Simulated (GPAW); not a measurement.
## Energy-loss spectra of ZrC at finite momentum

What would EELS show for ZrC at finite q? The cell comes from an older database entry, whose edges can differ from later determinations, mostly by under a per cent.

Method: DFT, revPBE, plane-wave PAW (GPAW data sets), scalar-relativistic, RPA, finite momentum transfer, in GPAW 26.7.0.

The database entry behind the starting cell differs from later determinations by our own check (an axis about 0.7 % long against later determinations), so it need not match the best structure at ambient conditions.

### Step 1. Starting point

Symmetry: Fm-3m, No. 225, cubic system. The conventional cell has a = 4.730 Å, b = 4.730 Å, c = 4.730 Å, α = 90.00°, β = 90.00°, γ = 90.00°. Nearest to Zr lie 6 C at 2.37 Å. C has 6 Zr at 2.37 Å nearest. Farther neighbours are not listed.

As a file:

```cif
data_structure
_symmetry_space_group_name_H-M 'Fm-3m'
_symmetry_Int_Tables_number 225
_cell_length_a 4.7300
_cell_length_b 4.7300
_cell_length_c 4.7300
_cell_angle_alpha 90.000
_cell_angle_beta 90.000
_cell_angle_gamma 90.000
_cell_volume 105.82
loop_
_atom_site_label
_atom_site_type_symbol
_atom_site_symmetry_multiplicity
_atom_site_Wyckoff_symbol
_atom_site_fract_x
_atom_site_fract_y
_atom_site_fract_z
_atom_site_occupancy
Zr1 Zr 4 b 0.50000 0.00000 0.00000 1
C1 C 4 a 0.00000 0.00000 0.00000 1
```

### Step 2. Ground state

First the ground state: is it a metal or has it a gap?

This step: DFT, revPBE, plane-wave PAW (GPAW data sets), scalar-relativistic, ground state (GPAW 26.7.0).

gs.py reads:

```python
from ase import Atoms
from ase.dft.bandgap import bandgap
from gpaw import GPAW, PW, FermiDirac

atoms = Atoms(['Zr', 'C'],
              cell=[[0.00000000, 2.36500000, 2.36500000],
                    [2.36500000, 0.00000000, 2.36500000],
                    [2.36500000, 2.36500000, 0.00000000]],
              scaled_positions=[[0.50000000, 0.50000000, 0.50000000],
                                [0.00000000, 0.00000000, 0.00000000]],
              pbc=[True, True, True])
atoms.calc = GPAW(mode=PW(400), xc='revPBE', kpts={'size': (8, 8, 8), 'gamma': True},
                  occupations=FermiDirac(0.05), maxiter=150, txt='gs.txt')
print('energy (eV)', atoms.get_potential_energy())
print('Fermi level (eV)', atoms.calc.get_fermi_level())
print('valence electrons', atoms.calc.get_number_of_electrons())
print('gap (eV)', bandgap(atoms.calc, output=None)[0])
print('direct gap (eV)', bandgap(atoms.calc, direct=True, output=None)[0])
atoms.calc.write('gs.gpw')
```

Run with:

```
OMP_NUM_THREADS=1 python gs.py
```

Numbers of over 12 decimals in the logs are rounded to 6 here.

Output:

```text
__  _  _
 | _ |_)|_||  |
 |__||  | ||/\| - 26.7.0

Versions:
  Python: 3.12.14
  ASE:    3.29.0
  Numpy:  2.5.5
  Scipy:  1.18.1
  Libxc:  7.0.0

Input parameters:
  mode=PW(ecut=400.0),
  kpts=MonkhorstPack(size=(8, 8, 8), gamma=True),
  maxiter=150,
  occupations=Occupations(name='fermi-dirac', width=0.05, fixmagmom=False),
  xc=XC(name='revPBE')

Diagonalizing LCAO Hamiltonian
Converting LCAO to pw mode

[...]
| band index |      eig [eV] | occ [0-2] |
|          0 |       -37.908 |     2.000 |
|          1 |       -15.643 |     2.000 |
|          2 |       -15.643 |     2.000 |
[...]
|         12 |        13.054 |     0.000 |
|         13 |        17.366 |     0.000 |

No gap
No difference between direct/indirect transitions

--- standard output ---
energy (eV) -17.510305
Fermi level (eV) 10.265698
valence electrons 16.0
gap (eV) 0.0
direct gap (eV) 0.0
[key lines of the parts left out:]
Converged in 9 steps
Free energy:     -17.511749
dipole moment: (-9.425746, -9.425746, -9.425746)  # |e|*Ang
```

Wall time 4.2 s (1 thread of Arm Neoverse V2, shared host); peak memory 0.13 GiB.

This step gave:

| Quantity | Value |
| --- | --- |
| energy | -17.51 eV |
| Fermi energy | 10.27 eV |
| electrons | 16 |

There are states at the Fermi level within the smearing, so the occupations stay smeared.

### Step 3. Bands for the response

At the fixed density, many empty bands are solved on the mesh of the response, since the spectrum sums over them.

This step: DFT, revPBE, plane-wave PAW (GPAW data sets), scalar-relativistic, bands at fixed density (GPAW 26.7.0).

nscf.py reads:

```python
from ase.dft.bandgap import bandgap
from gpaw import GPAW, FermiDirac

calc = GPAW('gs.gpw').fixed_density(kpts={'size': (16, 16, 16), 'gamma': True}, nbands=30, convergence={'bands': 24},
                                    occupations=FermiDirac(0.05), txt='nscf.txt')
print('gap (eV)', bandgap(calc, output=None)[0])
print('direct gap (eV)', bandgap(calc, direct=True, output=None)[0])
print('top band over the Fermi level (eV)', min(calc.get_eigenvalues(kpt=k)[23] for k in range(len(calc.get_ibz_k_points()))) - calc.get_fermi_level())
calc.write('full.gpw', mode='all')
```

Run with:

```
OMP_NUM_THREADS=1 python nscf.py
```

Output:

```text
Diagonalizing LCAO Hamiltonian
Converting LCAO to pw mode
convergence criteria:
- Maximum integral of absolute [eigenst]ate change: 4e-08 eV^2 / valence electron
maximum number of iterations: 150

SCF iterations
|iter     |      energy | eigst |  dens |
|iter:   1||             | +2.68 |       |
|iter:   2||             | +0.69 |       |
|iter:   3||             | -0.94 |       |
|iter:   4||             | -2.90 |       |
|iter:   5||             | -4.61 |       |
|iter:   6||             | -6.51 |       |
|iter:   7||             | -7.64c|       |
SCF steps: 7
  __  _  _
 | _ |_)|_||  |
 |__||  | ||/\| - 26.7.0

Versions:
  Python: 3.12.14
  ASE:    3.29.0
  Numpy:  2.5.5
  Scipy:  1.18.1
  Libxc:  7.0.0

Input parameters:
  mode=PW(ecut=400.0),
  convergence={'bands': 24},
  gpts=array([16, 16, 16]),
  kpts=MonkhorstPack(size=(16, 16, 16), gamma=True),
  maxiter=150,
  nbands=30,
  occupations=Occupations(name='fermi-dirac', width=0.05, fixmagmom=False),
  parallel={},
  xc=XC(name='revPBE')

--- standard output ---
gap (eV) 0.0
direct gap (eV) 0.0
top band over the Fermi level (eV) 27.032279
```

It took 23 s on 1 thread; peak memory 0.18 GiB.

### Step 4. Loss at finite momentum

At finite momentum transfer the loss function −Im 1/ε shows plasmons and single-particle transitions.

This step: DFT, revPBE, plane-wave PAW (GPAW data sets), scalar-relativistic, RPA, finite momentum transfer (GPAW 26.7.0).

eels.py reads:

```python
import numpy as np
from gpaw.response.df import DielectricFunction

df = DielectricFunction('full.gpw', frequencies={'type': 'nonlinear', 'domega0': 0.03, 'omega2': 8},
                        ecut=30,
                        eta=0.1,
                        nbands=24,
                        txt='df.txt')
for i, q_c in enumerate([[0.0625000000, 0.0625000000, 0.0625000000], [0.1250000000, 0.1250000000, 0.1250000000], [0.1875000000, 0.1875000000, 0.1875000000], [0.3750000000, 0.3750000000, 0.3750000000], [0.5000000000, 0.5000000000, 0.5000000000]]):
    df.get_eels_spectrum(xc='RPA', q_c=np.array(q_c), filename=f'eels_{i}.csv')
```

Run with:

```
OMP_NUM_THREADS=1 python eels.py
```

Output:

```text
Using integrator: PointIntegrator
NonLinearFrequencyDescriptor(from 0.000 to 80.325 eV, 520 points)
Nonperiodic BCs:  [False False False]
Using integrator: PointIntegrator
NonLinearFrequencyDescriptor(from 0.000 to 80.325 eV, 520 points)
Nonperiodic BCs:  [False False False]
Using integrator: PointIntegrator

Calculating chi0 body with:
    Ground state adapter containing:
    Number of spins: 1
    Number of kpoints: 4096
    Number of irreducible kpoints: 145
    Number of completely occupied states: 5
    Number of partially occupied states: 9

    Linear response parametrization:
    q_c: [0.0625, 0.0625, 0.0625]
    Number of frequency points: 520
    Planewave cutoff: 30.0
    Number of bands: 24
    Number of planewaves: 15
    Broadening (eta): 0.1

Integrating chi0 body.

Symmetries of q_c:
    Direct symmetries (Uq -> q): 6
    Indirect symmetries (TUq -> q): 0
In total 6 allowed symmetries.

816 groups of equivalent kpoints. 80.078125% reduction.

Integral kind: spectral function
```

The job ended after 41 s (1 thread; peak memory 0.22 GiB).

Read-outs, printed or worked out from the files:

- centre of weight of the strongest loss peak in the window: 21.10 eV

The loss function −Im 1/ε(q,E) has structure finer than the step of the table below, so its rows give means over 2 eV, whole bins alone (the curve runs from 0 to 26.9 eV). Peaks (eV: height): q = 0.14 Å⁻¹ 14.9: 0.871, 20.2: 2.65, 23.4: 2.16; q = 0.29 Å⁻¹ 19.9: 2.19, 23.3: 1.86; q = 0.43 Å⁻¹ 20.1: 1.94, 23.4: 1.70; q = 0.86 Å⁻¹ 12.9: 0.801, 19.8: 1.32, 23.4: 1.45; q = 1.15 Å⁻¹ 13.6: 0.627, 19.7: 1.19, 24.2: 1.01.

The momentum lies along (0.58, 0.58, 0.58); shown as far as the bands summed reach, 27 eV; sum at mesh points, not converged in k. The loss function −Im 1/ε(q,E) by energy loss; means over each step:

```csv
energy loss (eV),q = 0.14 Å⁻¹,q = 0.29 Å⁻¹,q = 0.43 Å⁻¹,q = 0.86 Å⁻¹,q = 1.15 Å⁻¹
2,0.0562,0.0467,0.0356,0.0108,0.00883
4,0.0867,0.0820,0.0782,0.0638,0.0499
6,0.113,0.111,0.107,0.113,0.126
8,0.149,0.153,0.158,0.153,0.156
10,0.163,0.162,0.159,0.170,0.178
12,0.341,0.365,0.395,0.443,0.384
14,0.689,0.639,0.619,0.558,0.493
16,0.640,0.564,0.540,0.441,0.357
18,0.892,0.889,0.909,0.765,0.672
20,2.10,1.84,1.63,1.10,0.971
22,1.57,1.53,1.49,1.13,0.748
24,1.34,1.27,1.29,1.19,0.862
```

### Step 5. Loss with ALDA

ALDA on top of RPA lets exchange and correlation respond too.

This step: DFT, revPBE, plane-wave PAW (GPAW data sets), scalar-relativistic, linear-response TDDFT with the ALDA kernel, finite momentum transfer (GPAW 26.7.0).

eels.py reads:

```python
import numpy as np
from gpaw.response.df import DielectricFunction

df = DielectricFunction('full.gpw', frequencies={'type': 'nonlinear', 'domega0': 0.03, 'omega2': 8},
                        ecut=30,
                        eta=0.1,
                        nbands=24,
                        txt='df.txt')
for i, q_c in enumerate([[0.0000000000, 0.0000000000, 0.2500000000], [0.0000000000, 0.0000000000, 0.5000000000]]):
    df.get_eels_spectrum(xc='ALDA', q_c=np.array(q_c), filename=f'eels_{i}.csv')
```

Run with:

```
OMP_NUM_THREADS=1 python eels.py
```

Output:

```text
Using integrator: PointIntegrator
NonLinearFrequencyDescriptor(from 0.000 to 80.325 eV, 520 points)
Nonperiodic BCs:  [False False False]
Using integrator: PointIntegrator
NonLinearFrequencyDescriptor(from 0.000 to 80.325 eV, 520 points)
Nonperiodic BCs:  [False False False]
Using integrator: PointIntegrator

Calculating chi0 body with:
    Ground state adapter containing:
    Number of spins: 1
    Number of kpoints: 4096
    Number of irreducible kpoints: 145
    Number of completely occupied states: 5
    Number of partially occupied states: 9

    Linear response parametrization:
    q_c: [0.0, 0.0, 0.25]
    Number of frequency points: 520
    Planewave cutoff: 30.0
    Number of bands: 24
    Number of planewaves: 11
    Broadening (eta): 0.1

Integrating chi0 body.

Symmetries of q_c:
    Direct symmetries (Uq -> q): 6
    Indirect symmetries (TUq -> q): 0
In total 6 allowed symmetries.

816 groups of equivalent kpoints. 80.078125% reduction.

Integral kind: spectral function
```

Elapsed: 16 s, on 1 thread; peak memory 0.28 GiB.

The loss function −Im 1/ε(q,E) has structure finer than the step of the table below, so its rows give means over 0.5 eV, whole bins alone (the curve runs from 0 to 26.9 eV). Peaks (eV: height): q = 0.58 Å⁻¹ 13.00: 0.767, 19.81: 1.80; q = 1.15 Å⁻¹ 12.75: 0.717, 19.69: 1.43, 24.19: 1.03.

The momentum lies along (0.58, 0.58, -0.58); shown as far as the bands summed reach, 27 eV; sum at mesh points, not converged in k. Loss function −Im 1/ε(q,E) against energy loss; means over each step:

```csv
energy loss (eV),q = 0.58 Å⁻¹,q = 1.15 Å⁻¹
0.5,9.1e-4,4.9e-4
1.0,0.00274,0.00106
1.5,0.0110,0.00187
2.0,0.0260,0.00417
2.5,0.0362,0.0161
3.0,0.0579,0.0424
3.5,0.0701,0.0525
4.0,0.0782,0.0506
4.5,0.0835,0.0615
5.0,0.0919,0.0917
5.5,0.0995,0.131
6.0,0.105,0.155
6.5,0.114,0.157
7.0,0.128,0.179
7.5,0.149,0.194
8.0,0.184,0.176
8.5,0.190,0.163
9.0,0.191,0.159
9.5,0.172,0.170
10.0,0.155,0.186
10.5,0.148,0.231
11.0,0.184,0.317
11.5,0.248,0.326
12.0,0.414,0.383
12.5,0.665,0.577
13.0,0.746,0.693
13.5,0.621,0.680
14.0,0.630,0.534
14.5,0.522,0.404
15.0,0.468,0.362
15.5,0.451,0.366
16.0,0.512,0.411
16.5,0.636,0.413
17.0,0.781,0.567
17.5,0.870,0.731
18.0,0.967,0.824
18.5,0.999,0.822
19.0,1.21,0.961
19.5,1.55,1.27
20.0,1.72,1.24
20.5,1.63,0.951
21.0,1.41,0.731
21.5,1.42,0.641
22.0,1.33,0.676
22.5,1.32,0.785
23.0,1.36,0.840
23.5,1.29,0.799
24.0,1.12,0.931
24.5,0.866,0.879
25.0,0.592,0.695
25.5,0.491,0.585
26.0,0.493,0.607
26.5,0.532,0.697
```

### Step 6. What came out

- centre of weight of the strongest loss peak in the window (loss at finite momentum, q = 0.14 per Å): 21.1 eV

**Reading.** At q = 0.14 Å⁻¹ the loss function has distinct maxima near 14.9 eV, 20.1 eV and 23.4 eV. Heights and fine structure depend on the k-mesh and the broadening typed. The window ends at 27 eV, and stronger loss can lie above it. 

[Machine, clock and banner lines and Python warnings are left out of the logs.]

[Logs are printed without paths, hosts, clocks, repeated set-up lines and the standing remarks that a program may print on its own settings, such as how far it seeks lower states.]

[Hosts, paths, dates, database ids (printed as entryN), source tags and the programs' standing remarks are cut or masked in the printed files.]
